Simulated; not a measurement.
Entries from a set of simulations; values are calculated unless marked as measured.

**How settings change the result for liquid Al2O3 at 3000 K (175 atoms)**

The cell holds 175 atoms: 70 Al and 105 O. Its edges and angles: a = 12.870 Å, b = 12.870 Å, c = 12.870 Å, α = 90.0°, β = 90.0°, γ = 90.0°. 175 atoms (70 Al, 105 O) placed at random at 2.78 g/cm^3, melted at 4500 K for 20 ps at fixed volume with the Morse and Coulomb pair potential with partial charges (Pedone, Malavasi, Menziani, Cormack and Segre, J. Phys. Chem. B 110, 11780 (2006)). Snapshot at the end of a hold of 20 ps at 3000 K and fixed volume. The density is a measured one.

| Property | Result |
| --- | --- |
| method | Kohn-Sham DFT, PBE, PAW (set soft_2), plane waves (and 3 further levels or steps) |
| program | unnamed code |
| settings of one run | cutoff 420 eV, 1×1×1 k-mesh, Fermi-Dirac occupations, smearing width 0.025 eV, threads 4, repeats 1×1×1 |
| cost | 5 runs, 12 min in all on 4 threads of Arm Neoverse V2, shared host (the runs of this entry) |
| notes | One k-point samples the zone, so gaps and level spacings can miss the band edges. At 175 atoms the run with support functions medium takes roughly 3.4 times the time of plane waves (whose run also made extra analyses, so the like-for-like ratio is larger), in 16 SCF cycles against 12. In the reference run: filled and empty levels are parted by 0.832 eV (at Γ alone); a semilocal functional tends to put such gaps too low. In a disordered cell it changes from sample to sample and from frame to frame. The pressure of 8.1 GPa is that of one thermal frame, in which the classical model’s bond lengths enter as well as the volume, without the kinetic term. Only the Γ point is sampled, in a cell whose shortest periodic width is 13 Å. |
| free energy per atom | -556.1631 eV/atom |
| pressure | 8.141 GPa |
| r.m.s. force component | 3.121 eV/Å |
| spacing of highest filled and lowest empty level | 0.8319 eV |
| wall time of the 5 DFT runs | 12 min |

No finished run tests a higher cutoff or a denser k-mesh on its own, so convergence there is open. Of the numerical variants, support functions medium (0.035 %) stays within 1 % of the reference. Among the changes of functional, dispersion, potentials or spin set against this reference, functional PBEsol moves the forces most, by 58 meV/Å r.m.s. (1.9 %).

[Hosts, paths, dates, database ids (printed as entryN), source tags and the programs' standing remarks are cut or masked in the printed files.]
